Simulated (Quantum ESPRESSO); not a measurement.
# CrPdO2: which magnetic order is lowest, part 2 of 2

Does CrPdO2 prefer parallel or opposed moments, or none?

Quantum ESPRESSO 7.5; LDA; plane waves with GBRV 1.5 LDA potentials, no spin-orbit coupling.

So far, absolute magnetization (μB): step 2 (start 1: ferro +) 2.90.

## 4. Run 3 (antiferro q=(0,0,1/2) +−)

This order needs a doubled cell of 8 atoms.

File pw.in:

```
&CONTROL
  calculation = 'scf'
  prefix = 'pwscf'
  outdir = './tmp'
  pseudo_dir = './pseudo'
  disk_io = 'nowf'
/
&SYSTEM
  ibrav = 0
  celldm(1) = 8
  nat = 8
  ntyp = 4
  ecutwfc = 40
  ecutrho = 280
  nbnd = 55
  occupations = 'smearing'
  smearing = 'fd'
  degauss = 0.00367493
  nspin = 2
  starting_magnetization(1) = 0.2143
  starting_magnetization(2) = -0.2143
  starting_magnetization(3) = 0
  starting_magnetization(4) = 0
/
&ELECTRONS
  conv_thr = 1.6d-08
  electron_maxstep = 150
  mixing_beta = 0.3
/
ATOMIC_SPECIES
Cr1    51.9961 cr_lda_v1.5.uspp.F.UPF
Cr2    51.9961 cr_lda_v1.5.uspp.F.UPF
Pd    106.4200 pd_lda_v1.4.uspp.F.UPF
O      15.9990 o_lda_v1.2.uspp.F.UPF
CELL_PARAMETERS alat
   0.3477229035402    0.2007579119502    1.4218766217815
  -0.3477229035402    0.2007579119502    1.4218766217815
   0.0000000000000   -0.8030316478479    2.8437532435629
ATOMIC_POSITIONS crystal
Cr1     0.5000000000    0.5000000000    0.2500000000
Cr2     0.5000000000    0.5000000000    0.7500000000
Pd      0.0000000000    0.0000000000    0.0000000000
Pd      0.0000000000    0.0000000000    0.5000000000
O       0.8886740900    0.8886740900    0.4443370450
O       0.8886740900    0.8886740900    0.9443370450
O       0.1113259100    0.1113259100    0.0556629550
O       0.1113259100    0.1113259100    0.5556629550
K_POINTS automatic
8 8 4 0 0 0
```

Run with:

```
OMP_NUM_THREADS=1 mpirun -n 4 pw.x -nk 4 -in pw.in > pw.out
```

Log:

```text
     [... lines left out ...]
Program PWSCF v.7.5 starts
     [... lines left out ...]
     number of atoms/cell      =            8
     [... lines left out ...]
     number of electrons       =        84.00
     number of Kohn-Sham states=           55
     kinetic-energy cutoff     =      40.0000  Ry
     charge density cutoff     =     280.0000  Ry
     scf convergence threshold =      1.6E-08
     [... lines left out ...]
      4 Sym. Ops., with inversion, found ( 2 have fractional translation)
     [... lines left out ...]
     number of k points=    78  Fermi-Dirac smearing, width (Ry)=  0.0037
     [... lines left out ...]
     iteration # 25     ecut=    40.00 Ry     beta= 0.30
     [... lines left out ...]
     Magnetic moment per site  (integrated on atomic sphere of radius R)
     atom   1 (R=0.192)  charge= 10.8864  magn=  2.1678
     atom   2 (R=0.192)  charge= 10.8864  magn= -2.1678
     atom   3 (R=0.196)  charge= 11.9748  magn=  0.0000
     atom   4 (R=0.196)  charge= 11.9748  magn=  0.0000
     atom   5 (R=0.192)  charge=  5.4402  magn= -0.0056
     atom   6 (R=0.192)  charge=  5.4403  magn=  0.0056
     atom   7 (R=0.192)  charge=  5.4402  magn= -0.0056
     atom   8 (R=0.192)  charge=  5.4403  magn=  0.0056
     [... lines left out ...]
     the Fermi energy is    12.9352 ev
!    total energy              =    -877.91142149 Ry
     estimated scf accuracy    <          8.7E-09 Ry
     smearing contrib. (-TS)   =      -0.00221656 Ry
     [... lines left out ...]
     total magnetization       =     0.00 Bohr mag/cell
     absolute magnetization    =     5.53 Bohr mag/cell
     convergence has been achieved in  25 iterations
```

Elapsed: 8.6 min, on 4 MPI ranks of Arm Neoverse V2, shared host; peak memory 0.96 GiB; 35 min of CPU time.

Spin moment in the atom's sphere by atom:

```tsv
atom	spin moment in the atom's sphere (μB)
Cr1	2.17
Cr2	-2.17
Pd3	0.00
Pd4	0.00
O5	-0.01
O6	0.01
O7	-0.01
O8	0.01
```

Read from the output:

* smearing term TS: 0.03016 eV
* magnetization: 0 μB
* absolute magnetization: 5.532 μB
* final state: antiferromagnetic

## 5. Run 4, typed as no spin polarisation

File pw.in:

```
&CONTROL
  calculation = 'scf'
  prefix = 'pwscf'
  outdir = './tmp'
  pseudo_dir = './pseudo'
  disk_io = 'nowf'
/
&SYSTEM
  ibrav = 0
  celldm(1) = 8
  nat = 4
  ntyp = 3
  ecutwfc = 40
  ecutrho = 280
  nbnd = 30
  occupations = 'smearing'
  smearing = 'fd'
  degauss = 0.00367493
/
&ELECTRONS
  conv_thr = 8d-09
  electron_maxstep = 150
  mixing_beta = 0.3
/
ATOMIC_SPECIES
Cr     51.9961 cr_lda_v1.5.uspp.F.UPF
Pd    106.4200 pd_lda_v1.4.uspp.F.UPF
O      15.9990 o_lda_v1.2.uspp.F.UPF
CELL_PARAMETERS alat
   0.3477229035402    0.2007579119502    1.4218766217815
  -0.3477229035402    0.2007579119502    1.4218766217815
   0.0000000000000   -0.4015158239240    1.4218766217815
ATOMIC_POSITIONS crystal
Cr      0.5000000000    0.5000000000    0.5000000000
Pd      0.0000000000    0.0000000000    0.0000000000
O       0.8886740900    0.8886740900    0.8886740900
O       0.1113259100    0.1113259100    0.1113259100
K_POINTS automatic
8 8 8 0 0 0
```

Log:

```text
     [... lines left out ...]
Program PWSCF v.7.5 starts
     [... lines left out ...]
     number of atoms/cell      =            4
     [... lines left out ...]
     number of electrons       =        42.00
     number of Kohn-Sham states=           30
     kinetic-energy cutoff     =      40.0000  Ry
     charge density cutoff     =     280.0000  Ry
     scf convergence threshold =      8.0E-09
     [... lines left out ...]
     12 Sym. Ops., with inversion, found
     [... lines left out ...]
     number of k points=    65  Fermi-Dirac smearing, width (Ry)=  0.0037
     [... lines left out ...]
     iteration # 33     ecut=    40.00 Ry     beta= 0.30
     [... lines left out ...]
     the Fermi energy is    13.1955 ev
!    total energy              =    -438.90065603 Ry
     estimated scf accuracy    <          2.1E-09 Ry
     smearing contrib. (-TS)   =      -0.00334793 Ry
     [... lines left out ...]
     convergence has been achieved in  33 iterations
```

The job ended after 75 s (4 MPI ranks; peak memory 0.37 GiB; 5 min of CPU time).

Numbers from this step:

```yaml
smearing_term_ts: 0.04555 eV
final_state: non-magnetic (no spin polarisation)
```

## 6. Ranking

An order is kept where moments of 0.15 μB or more survive with the typed signs; meshes match where a doubled cell samples the same k points as the first cell.

Orders:

```tsv
start	final state	typed order kept	energy over the lowest (meV a seeded atom)	largest site moment (μB)	net moment (μB a cell of the first run)	mesh matched	CPU time (s)
ferro +	ferromagnetic	yes	52.21	2.265	2.832	yes	452.2
antiferro q=(0,0,1/2) +-	antiferromagnetic	yes	0	2.168	0	yes	2075
no spin polarisation	non-magnetic	-	749.1	0	0	yes	300.3
```

## 7. Outcome

| Quantity | Value |
| --- | --- |
| lowest state found | antiferromagnetic (from antiferro q=(0,0,1/2) +-) |
| largest site moment | 2.17 μB |
| next state with moments | ferromagnetic, 52.2 meV a seeded atom higher |
| state without moments | 749 meV a seeded atom higher |

Forming the moments gains more than four times the spread of the orders, as local moments do. Only these 3 starts were compared; other wavevectors, canted and longer-period orders were not. 1 further start did not converge. A computed site moment is spin alone and hangs on the region that is counted: the program's spheres do not touch and miss the tail of the moment. Measured moments hold any orbital part as well, and belong to the order of the sample, which need not be the order of this run. No Hubbard term acts here. In such compounds local and semilocal functionals without one often delocalise the d electrons, and can shrink or lose moments and miss the size, sign and order of the couplings. The smearing term is large for its width, so states at the Fermi level are partly filled: at this level the cell is a metal or has a gap of a few widths at most.

Computed beside measured:

```
        quantity  measured  in the sphere
moment (Cr) (μB)       2.2  2.17 (-1.5 %)
```

Measured values from arxiv:1403.2804 (2014).

Verdict: The moment is off by -1.5 %. No cell relaxation is part of this session.

[Logs and program files are shortened in this print: banners, set-up blocks, solver, clock and traceback lines can be left out without a mark of their own.]

[Logs are printed without paths, hosts, clocks, repeated set-up lines and the standing remarks that a program may print on its own settings, such as how far it seeks lower states.]

[Hosts, paths, dates, database ids (printed as entryN), source tags and the programs' standing remarks are cut or masked in the printed files.]

[Where a cell is said to come from a database of computed structures, the database is the Materials Project.]
